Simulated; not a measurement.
**C (Fd-3m): P_C, q = 0**

How does the lattice of C (Fd-3m) respond to P_C at charge 0, and which states lie at the filling edge? The model is a cell of 128 host atoms with 1 C taken out and 1 P put in.

Main program and level: unnamed code; plane-wave PAW DFT, PBEsol; relaxation and single points of a defect supercell.

### Step 1. Set-up

The cell holds 128 atoms: 127 C and 1 P. Its edges and angles: a = 10.052 Å, b = 10.052 Å, c = 10.052 Å, α = 60.0°, β = 60.0°, γ = 60.0°. It derives from C (space group Fd-3m). Nearest the centre at fractional (0.500, 0.500, 0.500): P85 at 0.00 Å, C86 at 1.54 Å, C54 at 1.54 Å, C78 at 1.54 Å, C84 at 1.54 Å, C53 at 2.51 Å, C55 at 2.51 Å, C83 at 2.51 Å.

Known beforehand: the electronic dielectric constant, 5.87, and the static one, 5.87, from a response run on this crystal (DFPT, PBEsol) at that run's own cell.

The cell's shortest repeat is 10.1 Å.

The total moment is held at 1 μB.

### Step 2. Relaxation, PBEsol

Random displacements of about 0.05 Å break the site symmetry at the start, so that the relaxation can reach a distorted minimum if there is one. Forces are taken at one point at (¼, ¼, ¼). The electron count is odd, so at least one spin is unpaired; this run locks the moment at 1 μB.

q0_M1.relax/input.yaml reads:

```yaml
crystal:
  lattice:
    - [0.0, 1.77688093, 1.77688093]
    - [1.77688093, 0.0, 1.77688093]
    - [1.77688093, 1.77688093, 0.0]
  atoms:
    - { symbol: C, position: [0.0, 0.0, 0.0] }
    - { symbol: C, position: [0.25, 0.25, 0.25] }
  supercell: [4, 4, 4]
  defects: [{ substitution: { at: 84, symbol: P } }]
basis:
  ecutwfc: 420
  xc_grid: 2
hamiltonian:
  xc: pbesol
  pseudopotentials: { kind: paw, paw: { folder: soft_1 }, xc_functional: pbe }
kpoints:
  mp_grid: { grid: [1, 1, 1], shift: [0.25, 0.25, 0.25] }
magnetization:
  spin_polarized: true
  initial_magnetization: 1
  spin_locking: { lock_magnetization: hard }
scf:
  occupations: { method: fixed }
  max_iter: 60
output:
  forces: true
  charged_corrections: { epsilon: 5.87, static_epsilon: 5.87 }
relax:
  f_tol: 0.02
  max_steps: 80
  random_displacement: { amplitude: 0.05, seed: 506 }
checkpoint:
  write: "../q0_M1.relax.run"
  compress: false
  write_wavefunctions: true
  write_every: 100000
```

Launch:

```bash
$ dft run input.yaml --threads 4 --pin off --max-ram 7536MiB --backend cpu --events-out ev --progress --plain --runs-dir out
```

Numbers of over 12 decimals in the logs are rounded to 6 here.

What it wrote:

```text
[... repeated set-up lines and file paths are left out, and long positions are rounded to six places ...]
Engine: dft, aarch64-unknown-linux-gnu
Pseudopotentials: kind: paw
Pseudopotential: C, paw, valence charge 4, recommended cutoff 420 eV (normal), soft_1/C.paw
Pseudopotential: P, paw, valence charge 5, recommended cutoff 420 eV (normal), soft_1/P.paw
Functional definition: PBEsol
  exchange = pbesol_x
  correlation = pbesol_c
Crystal: 128 atoms, lattice volume = 718.100 Å³
Basis set: ecut = 420 eV, 14163 PW (Γ), exchange–correlation on 144×144×144 points (8 copies of the dense FFT grid, shifted against one another)
Bands: 385, of which v1, the nominal top of the filled ones, is band 257 counted from 1 (256 counted from 0)
Symmetry: 1 space group operations
k-points: 1
Non-local potential: C, projectors of the file, l = 0: 2, l = 1: 2, l = 2: 1
Non-local potential: P, projectors of the file, l = 0: 2, l = 1: 2, l = 2: 1
PAW form: soft (Blöchl's): semilocal exchange-correlation on the pseudo side does not see the compensation charge
PAW frozen core: C, regenerated for the run's functional, and the local potential with it (the file was generated under x = pbe(κ = 0.804, μ = 0.219515), c = pbe(β = 0.066725))
PAW frozen core: P, regenerated for the run's functional, and the local potential with it (the file was generated under x = pbe(κ = 0.804, μ = 0.219515), c = pbe(β = 0.066725))
PAW one-centre angular grid: C, 110 points (default); XC on 64 Gauss nodes
PAW one-centre angular grid: P, 110 points (default); XC on 64 Gauss nodes
Initial density: superposition of atomic densities (chi_scale 0.1, normalization cell)
Starting moments: Σ|m| = 1 μB on 128 of 128 sites
Initial wavefunctions: pseudopotential atomic-orbital guess
Functional: x = pbesol(κ = 0.804, μ = 0.123457), c = pbesol(β = 0.046)
SCF iter   1: F=—  HF=-32086.540318 eV  |F-HF|=—  |Δ(HF+E_count)|=         —  Δρ=7.17e-2 (↑7.14e-2 ↓7.17e-2)  dr2=1.03e2  dr2_m=1.32e-2  M=1.000 μB ∫|m|=1.000 μB  β_m=0.30  ethr=3.10e-3  ⟨swp⟩=5.0  Hψ=2620  notcnv=0  defer=246
preconditioner: auto → Resta (q_TF=auto, 2.580 Å⁻¹)  ε∞=4.3  [insulator: Δε(μ)=0.096 eV  Ē_g=17.236 eV  n_scr=180 (ndim 8)  ℏωp=31.4 eV  f_vac=0.000  ε∞_Penn≈4.3]
spin=Collinear: Resta preconditioning applied to the charge; magnetization (m = ρ↑ − ρ↓) channel mixes plain (no charge-response kernel on spin).
SCF iter   2: F=—  HF=-32067.540573 eV  |F-HF|=—  |Δ(HF+E_count)|=    1.90e1  Δρ=5.18e-2 (↑5.16e-2 ↓5.18e-2)  dr2=5.44e1  dr2_m=8.43e-3  M=1.000 μB ∫|m|=1.002 μB  β_m=0.65  ethr=3.10e-3  ⟨swp⟩=3.0  Hψ=1311  notcnv=0  defer=245
SCF iter   3: F=—  HF=-32046.215394 eV  |F-HF|=—  |Δ(HF+E_count)|=    2.13e1  Δρ=4.03e-3 (↑4.03e-3 ↓3.85e-3)  dr2=2.06e-1  dr2_m=2.68e-3  M=1.000 μB ∫|m|=1.041 μB  β_m=0.76  ethr=3.10e-3  ⟨swp⟩=3.0  Hψ=1067  notcnv=0  defer=250
SCF iter   4: F=—  HF=-32046.345251 eV  |F-HF|=—  |Δ(HF+E_count)|=   1.30e-1  Δρ=1.30e-3 (↑1.30e-3 ↓1.28e-3)  dr2=2.37e-2  dr2_m=1.26e-4  M=1.000 μB ∫|m|=1.048 μB  β_m=0.84  ethr=4.01e-5  ⟨swp⟩=3.5  Hψ=1304  notcnv=0  defer=253
SCF iter   5: F=—  HF=-32046.361032 eV  |F-HF|=—  |Δ(HF+E_count)|=   1.58e-2  Δρ=2.41e-4 (↑2.41e-4 ↓2.04e-4)  dr2=1.24e-3  dr2_m=2.29e-5  M=1.000 μB ∫|m|=1.051 μB  β_m=0.80  ethr=4.63e-6  ⟨swp⟩=2.5  Hψ=1048  notcnv=0  defer=253
SCF iter   6: F=—  HF=-32046.360443 eV  |F-HF|=—  |Δ(HF+E_count)|=   5.89e-4  Δρ=5.38e-5 (↑5.38e-5 ↓5.30e-5)  dr2=4.35e-5  dr2_m=7.53e-7  M=1.000 μB ∫|m|=1.052 μB  β_m=0.85  ethr=2.42e-7  ⟨swp⟩=2.0  Hψ=986  notcnv=0  defer=253
SCF iter   7: F=—  HF=-32046.360467 eV  |F-HF|=—  |Δ(HF+E_count)|=   2.44e-5  Δρ=1.80e-5 (↑1.80e-5 ↓1.45e-5)  dr2=5.67e-6  dr2_m=1.62e-7  M=1.000 μB ∫|m|=1.052 μB  β_m=0.82  ethr=1.95e-9  ⟨swp⟩=4.0  Hψ=1867  notcnv=0
SCF iter   8: F=-32046.360468 eV  HF=-32046.360468 eV  |F-HF|=9.23e-9  |Δ(HF+E_count)|=   1.05e-6  Δρ=2.58e-6 (↑2.56e-6 ↓2.58e-6)  dr2=1.33e-7  dr2_m=4.60e-9  M=1.000 μB ∫|m|=1.052 μB  ethr=1.11e-9  ⟨swp⟩=3.0  Hψ=1544  notcnv=0
SCF 1 converged in 8 iterations: F = -32046.360468 eV  dr2 = 1.33e-7
  greatest PAW one-centre occupation: 0.828 electrons in one spin orbital (limit 2), on the P atom at site 84 (counted from 0), in its partial waves of l = 0
relax step   1: F+E_penalty+E_count = -32046.36046805 eV  Δ(F+E_penalty+E_count) = +0.000e0 eV  max|allowed force component| = 7.714e0 eV/Å  Δτ_max = 0.0000 Å  (8 SCF iters, dr2 threshold 1.00e-5 eV, accepted)
[... the SCF cycles and remarks between the steps are left out from here to the last step ...]
relax step   2: F+E_penalty+E_count = -32053.81242789 eV  Δ(F+E_penalty+E_count) = -7.452e0 eV  max|allowed force component| = 3.559e0 eV/Å  Δτ_max = 0.0909 Å  (6 SCF iters, dr2 threshold 1.00e-4 eV, accepted)
relax step   3: F+E_penalty+E_count = -32055.39051168 eV  Δ(F+E_penalty+E_count) = -1.578e0 eV  max|allowed force component| = 5.469e0 eV/Å  Δτ_max = 0.2000 Å  (6 SCF iters, dr2 threshold 1.00e-4 eV, accepted)
relax step   4: F+E_penalty+E_count = -32055.81970336 eV  Δ(F+E_penalty+E_count) = -4.292e-1 eV  max|allowed force component| = 1.191e0 eV/Å  Δτ_max = 0.1901 Å  (11 SCF iters, dr2 threshold 1.00e-4 eV, accepted)
relax step   5: F+E_penalty+E_count = -32055.87004603 eV  Δ(F+E_penalty+E_count) = -5.034e-2 eV  max|allowed force component| = 4.475e-1 eV/Å  Δτ_max = 0.0371 Å  (5 SCF iters, dr2 threshold 8.87e-5 eV, accepted)
relax step   6: F+E_penalty+E_count = -32055.86215766 eV  Δ(F+E_penalty+E_count) = +7.888e-3 eV  max|allowed force component| = 9.582e-1 eV/Å  Δτ_max = 0.0331 Å  (6 SCF iters, dr2 threshold 1.25e-5 eV, rejected (line search))
relax step   7: F+E_penalty+E_count = -32055.87899789 eV  Δ(F+E_penalty+E_count) = -8.952e-3 eV  max|allowed force component| = 1.247e-1 eV/Å  Δτ_max = 0.0128 Å  (6 SCF iters, accepted)
relax step   8: F+E_penalty+E_count = -32055.88054142 eV  Δ(F+E_penalty+E_count) = -1.544e-3 eV  max|allowed force component| = 1.601e-1 eV/Å  Δτ_max = 0.0056 Å  (5 SCF iters, dr2 threshold 1.21e-6 eV, accepted)
relax step   9: F+E_penalty+E_count = -32055.88406055 eV  Δ(F+E_penalty+E_count) = -3.519e-3 eV  max|allowed force component| = 2.261e-1 eV/Å  Δτ_max = 0.0088 Å  (6 SCF iters, dr2 threshold 1.99e-6 eV, accepted)
relax step  10: F+E_penalty+E_count = -32055.89028340 eV  Δ(F+E_penalty+E_count) = -6.223e-3 eV  max|allowed force component| = 2.475e-1 eV/Å  Δτ_max = 0.0124 Å  (5 SCF iters, dr2 threshold 5.11e-5 eV, accepted)
relax step  11: F+E_penalty+E_count = -32054.92773675 eV  Δ(F+E_penalty+E_count) = +9.625e-1 eV  max|allowed force component| = 5.738e0 eV/Å  Δτ_max = 0.1955 Å  (6 SCF iters, dr2 threshold 6.12e-5 eV, rejected (line search))
relax step  12: F+E_penalty+E_count = -32055.84748009 eV  Δ(F+E_penalty+E_count) = +4.280e-2 eV  max|allowed force component| = 9.283e-1 eV/Å  Δτ_max = 0.0367 Å  (8 SCF iters, rejected (line search))
relax step  13: F+E_penalty+E_count = -32055.89813189 eV  Δ(F+E_penalty+E_count) = -7.848e-3 eV  max|allowed force component| = 1.263e-1 eV/Å  Δτ_max = 0.0148 Å  (7 SCF iters, accepted)
relax step  14: F+E_penalty+E_count = -32055.89895792 eV  Δ(F+E_penalty+E_count) = -8.260e-4 eV  max|allowed force component| = 7.544e-2 eV/Å  Δτ_max = 0.0087 Å  (5 SCF iters, dr2 threshold 4.16e-6 eV, accepted)
relax step  15: F+E_penalty+E_count = -32055.89952888 eV  Δ(F+E_penalty+E_count) = -5.710e-4 eV  max|allowed force component| = 2.793e-2 eV/Å  Δτ_max = 0.0023 Å  (5 SCF iters, dr2 threshold 1.48e-6 eV, accepted)
relax step  16: F+E_penalty+E_count = -32055.89960356 eV  Δ(F+E_penalty+E_count) = -7.468e-5 eV  max|allowed force component| = 2.121e-2 eV/Å  Δτ_max = 0.0014 Å  (5 SCF iters, accepted)
SCF iter   1: F=—  HF=-32055.900332 eV  |F-HF|=—  |Δ(HF+E_count)|=         —  Δρ=3.32e-5 (↑3.32e-5 ↓2.56e-5)  dr2=1.85e-5  dr2_m=9.53e-7  M=1.000 μB ∫|m|=1.059 μB  β_m=0.30  ethr=2.21e-8  ⟨swp⟩=4.5  Hψ=1454  notcnv=0  defer=241
SCF iter   2: F=—  HF=-32055.899620 eV  |F-HF|=—  |Δ(HF+E_count)|=   7.12e-4  Δρ=2.34e-5 (↑2.34e-5 ↓1.75e-5)  dr2=7.54e-6  dr2_m=5.31e-7  M=1.000 μB ∫|m|=1.059 μB  β_m=0.59  ethr=3.61e-9  ⟨swp⟩=1.5  Hψ=787  notcnv=0  defer=240
SCF iter   3: F=—  HF=-32055.899619 eV  |F-HF|=—  |Δ(HF+E_count)|=   1.32e-6  Δρ=4.66e-6 (↑4.66e-6 ↓2.54e-6)  dr2=1.82e-7  dr2_m=3.43e-8  M=1.000 μB ∫|m|=1.059 μB  β_m=0.70  ethr=1.47e-9  ⟨swp⟩=2.0  Hψ=968  notcnv=0  defer=240
iter 4 did not close the SCF: its close was put off for a magnetic moment that had not settled (scf_convergence_deferred on its scf_iter line)
SCF iter   4: F=-32055.899619 eV  HF=-32055.899619 eV  |F-HF|=6.44e-10  |Δ(HF+E_count)|=   2.71e-8  Δρ=1.13e-6 (↑1.13e-6 ↓7.33e-7)  dr2=1.23e-8  dr2_m=2.15e-9  M=1.000 μB ∫|m|=1.059 μB  β_m=0.78  ethr=1.95e-11  ⟨swp⟩=4.0  Hψ=1841  notcnv=0
SCF iter   5: F=-32055.899619 eV  HF=-32055.899619 eV  |F-HF|=3.27e-11  |Δ(HF+E_count)|=   2.68e-9  Δρ=2.84e-7 (↑2.84e-7 ↓2.06e-7)  dr2=9.13e-10  dr2_m=1.19e-10  M=1.000 μB ∫|m|=1.059 μB  ethr=2.40e-12  ⟨swp⟩=1.0  Hψ=1818  notcnv=0
SCF 17 converged in 5 iterations: F = -32055.899619 eV  dr2 = 9.13e-10
relax step  17: F+E_penalty+E_count = -32055.89961901 eV  Δ(F+E_penalty+E_count) = -1.545e-5 eV  max|allowed force component| = 3.274e-3 eV/Å  Δτ_max = 0.0006 Å  (5 SCF iters, accepted)
NSCF: frozen V_eff on 1 k-points
the band table was solved once a step of the walk had ended and its energy, with any forces and stress, was formed, with the checks that follow a solve (3632 applications of the Hamiltonian). They found nothing against the state; [...]
SCF converged after 5 iterations
Magnetization: 1.0000 μB (257.0000 up, 256.0000 down)
Absolute magnetization: 1.0616 μB (∫|ρ↑−ρ↓|, with the PAW one-centre terms)
Spin contamination: 0.0009 ħ² per cell (⟨S²⟩ above its minimum at these occupations)
Per-site moments (μB) at R_I (Å): [(0.000900786, 0.633831), (0.00235001, 0.634587), (0.000974716, 0.634021), [... 125 left out ...]
Free energy (F): -32055.899619 eV
Harris-Foulkes:  -32055.899619 eV  (|F-HF|=3.27e-11)
Internal energy: -32055.899619 eV  (E = F + TS)
E sigma→0 (E₀):  -32055.899619 eV
Fermi energy:    17.679522 (↑ 17.679522, ↓ 13.467055) eV
--- Per-component energies (eV) ---
  E_band       = 2360.596316
  E_kinetic    = 11559.940158
  E_local      = -6934.837980  (includes V_loc(G=0)·N_el)
  E_nonlocal   = 2954.280103
  E_hartree    = 1666.694030
  E_xc         = -6114.046159
  E_vxc        = -7547.239899  (∫ρ·V_xc dr)
  E_paw        = -12749.854429  (= ΣΔE_a)
  E_vpaw       = -1004.936745  (= ΣTr[D̂ρ^β])
  E_aug_tail   = 0.002603  (compensation charges beyond the density's cutoff)
  E_ewald      = -22440.803802
  E_core_change = 2.725858  (= ΣΔE_core)
  E_smearing   = -0.000000  (= −TS)
  E_closure    = 0.000000  (closes the sum)
  Σ components = -32055.899619   (vs F -32055.899619, Δ=0.00e0)
--- Forces (eV/Å), atoms counted from 1 ---
  atom   1  C      0.00034500     0.00043599     0.00004022
  atom   2  C     -0.00017750     0.00032935    -0.00061382
  [... 50 atoms left out ...]
  atom  53  C     -0.00086195    -0.00105126     0.00113086
  atom  54  C      0.00104642     0.00097693     0.00048538
  atom  55  C     -0.00003165    -0.00187128     0.00045018
  [... 5 atoms left out ...]
  atom  61  C     -0.00067215    -0.00045045     0.00015417
  [... 16 atoms left out ...]
  atom  78  C      0.00060603     0.00139033     0.00020704
  atom  79  C     -0.00022052     0.00056318    -0.00149759
  [... 4 atoms left out ...]
  atom  84  C      0.00072088    -0.00007679     0.00327441
  atom  85  P      0.00289059    -0.00245752     0.00127250
  atom  86  C     -0.00069042    -0.00137790     0.00068491
  atom  87  C      0.00033875    -0.00006944    -0.00015011
  [... 41 atoms left out ...]
  max |Σ_I F_I| component: 2.79e-6 eV/Å
--- Band table (eV) ---
  k-point 0 ↑: bands = ["-7.9704", "-7.0960", "-6.5252", "-6.5251", [... 377 left out ...] "24.5344", "24.6221", "24.6222", "24.6344"]
  k-point 0 ↓: bands = ["-7.9536", "-7.0799", "-6.5122", "-6.5122", [... 377 left out ...] "24.5455", "24.6367", "24.6368", "24.6613"]
--- Relaxed structure (17 steps of the walk, 14 accepted, 0 SCFs on fresh bases) ---
  F+E_penalty+E_count = -32055.89961901 eV   max|allowed force component| = 3.274e-3 eV/Å
  atoms:
    - { symbol: C, position: [-0.000327, -0.000304, 0.000389] }
    - { symbol: C, position: [0.062269, 0.062295, 0.062984] }
    [... 50 atoms left out ...]
    - { symbol: C, position: [0.246095, 0.500238, 0.500939] }
    - { symbol: C, position: [0.291660, 0.570009, 0.570699] }
    - { symbol: C, position: [0.244513, 0.500982, 0.754460] }
    [... 5 atoms left out ...]
    - { symbol: C, position: [0.244509, 0.753765, 0.501682] }
    [... 16 atoms left out ...]
    - { symbol: C, position: [0.569991, 0.291674, 0.570702] }
    - { symbol: C, position: [0.500968, 0.244533, 0.754456] }
    [... 4 atoms left out ...]
    - { symbol: C, position: [0.569979, 0.569996, 0.292382] }
    - { symbol: P, position: [0.497155, 0.497160, 0.497870] }
    - { symbol: C, position: [0.567586, 0.567601, 0.568318] }
    - { symbol: C, position: [0.499823, 0.499840, 0.753454] }
    [... 41 atoms left out ...]
```

Elapsed: 6.6 min, on 4 threads of Arm Neoverse V2, shared host; peak memory 3.2 GiB; 26 min of CPU time.

The steps of the relaxation:

| step | energy less that of the first step (eV) | largest force component (eV/Å) |
| --- | --- | --- |
| 1 | 0.0000 | 7.7143 |
| 2 | -7.4520 | 3.5592 |
| 3 | -9.0300 | 5.4689 |
| 4 | -9.4592 | 1.1914 |
| 5 | -9.5096 | 0.4475 |
| 6 | -9.5017 | 0.9582 |
| 7 | -9.5185 | 0.1247 |
| 8 | -9.5201 | 0.1601 |
| 9 | -9.5236 | 0.2261 |
| 10 | -9.5298 | 0.2475 |
| 11 | -8.5673 | 5.7382 |
| 12 | -9.4870 | 0.9283 |
| 13 | -9.5377 | 0.1263 |
| 14 | -9.5385 | 0.0754 |
| 15 | -9.5391 | 0.0279 |
| 16 | -9.5391 | 0.0212 |
| 17 | -9.5392 | 0.0033 |

Relaxation steps 6, 11, 12 were tried and not accepted.

The atoms that moved most (Å, from the sites as typed, ahead of the random displacement, the mean shift of all atoms taken out):

| atom | dx | dy | dz | length |
| --- | --- | --- | --- | --- |
| C78 | -0.091 | 0.110 | -0.091 | 0.170 |
| C54 | 0.110 | -0.091 | -0.091 | 0.170 |
| C84 | -0.091 | -0.091 | 0.110 | 0.169 |
| C86 | 0.076 | 0.076 | 0.076 | 0.132 |
| P85 | -0.037 | -0.037 | -0.037 | 0.064 |
| C61 | 0.037 | -0.028 | -0.009 | 0.048 |
| C91 | -0.009 | -0.028 | 0.037 | 0.048 |
| C115 | -0.028 | -0.009 | 0.037 | 0.048 |

The largest force component ends at 0.0033 eV/Å, within the tolerance of 0.02 eV/Å. The energy fell by 9.54 eV, counted from the randomly displaced start.

Neighbours of P85 at the end:

| atom | distance (Å) |
| --- | --- |
| C78 | 1.688 |
| C84 | 1.688 |
| C54 | 1.688 |
| C86 | 1.734 |
| C77 | 2.493 |
| C53 | 2.493 |
| C83 | 2.493 |
| C109 | 2.560 |
| C79 | 2.560 |
| C115 | 2.560 |
| C55 | 2.560 |
| C91 | 2.560 |
| C61 | 2.560 |
| C117 | 2.596 |
| C93 | 2.596 |
| C87 | 2.596 |

[end of part 1 of 2]

[Logs are printed without paths, hosts, clocks, repeated set-up lines and the standing remarks that a program may print on its own settings, such as how far it seeks lower states.]

[Hosts, paths, dates, database ids (printed as entryN), source tags and the programs' standing remarks are cut or masked in the printed files.]

[A defect's name tells the site on which it was built; relaxed atoms can leave that site.]

[For some hosts the program warned that the k-mesh of the response run may be too coarse for force constants and the static dielectric constant; such warnings are not shown here.]
